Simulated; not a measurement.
# GeS: band edges from 1 to 3 sheets (PBEsol)

How do the band edges of GeS move as sheets are stacked?

All values are computed: unnamed code, PBEsol, plane waves, scalar-relativistic unless marked; slabs or sheets with vacuum, the vacuum level from the planar mean of the electrostatic potential.

| sheets | ionisation potential (eV) | affinity (eV) | gap (eV) | gap on the path |
| --- | --- | --- | --- | --- |
| 1 | 4.92 | 3.48 | 1.44 | indirect, from a point between Γ and Y to a point between X and Γ |
| 2 | 4.97 | 3.59 | 1.38 | indirect, from a point between Γ and Y to a point between X and Γ |
| 3 | 4.97 | 3.64 | 1.33 | indirect, between two points on the line from X to Γ |
| crystal, unrelaxed | - | - | 1.05 | - |

From 1 to 3 sheets the gap goes from 1.44 to 1.33 eV: the valence top moves down by 0.05 eV and the conduction bottom down by 0.16 eV. Most of the change is in the conduction band. Levels whose orbitals reach out of the sheet split into bonding and antibonding partners across the gap between sheets, and the partner nearer the gap forms the new edge.

Kohn–Sham gaps are too small, and the added screening by further sheets, which shifts true quasiparticle edges, is missing.

Measured cost of this study's runs, whether or not they are used above (GeS, cutoff 420 eV), all on 4 threads of Arm Neoverse V1, shared host:

| run | level | atoms | k-mesh | dense mesh | wall time |
| --- | --- | --- | --- | --- | --- |
| SCF, fields at the nuclei and DOS | PBEsol | 8 | 4×8×6 | 4×12×10 | 21 s |
| relaxation of atoms | PBEsol+D3(BJ) | 4 | 6×6×1 | – | 7.5 s |
| SCF, states at listed k-points, fields at the nuclei and DOS | PBEsol | 4 | 8×6×1 | – | 12 s |
| relaxation of atoms | PBEsol+D3(BJ) | 8 | 6×6×1 | – | 18 s |
| SCF, states at listed k-points, fields at the nuclei and DOS | PBEsol | 8 | 8×6×1 | – | 17 s |
| relaxation of atoms | PBEsol+D3(BJ) | 12 | 6×6×1 | – | 66 s |
| SCF, states at listed k-points, fields at the nuclei and DOS | PBEsol | 12 | 8×6×1 | – | 76 s |
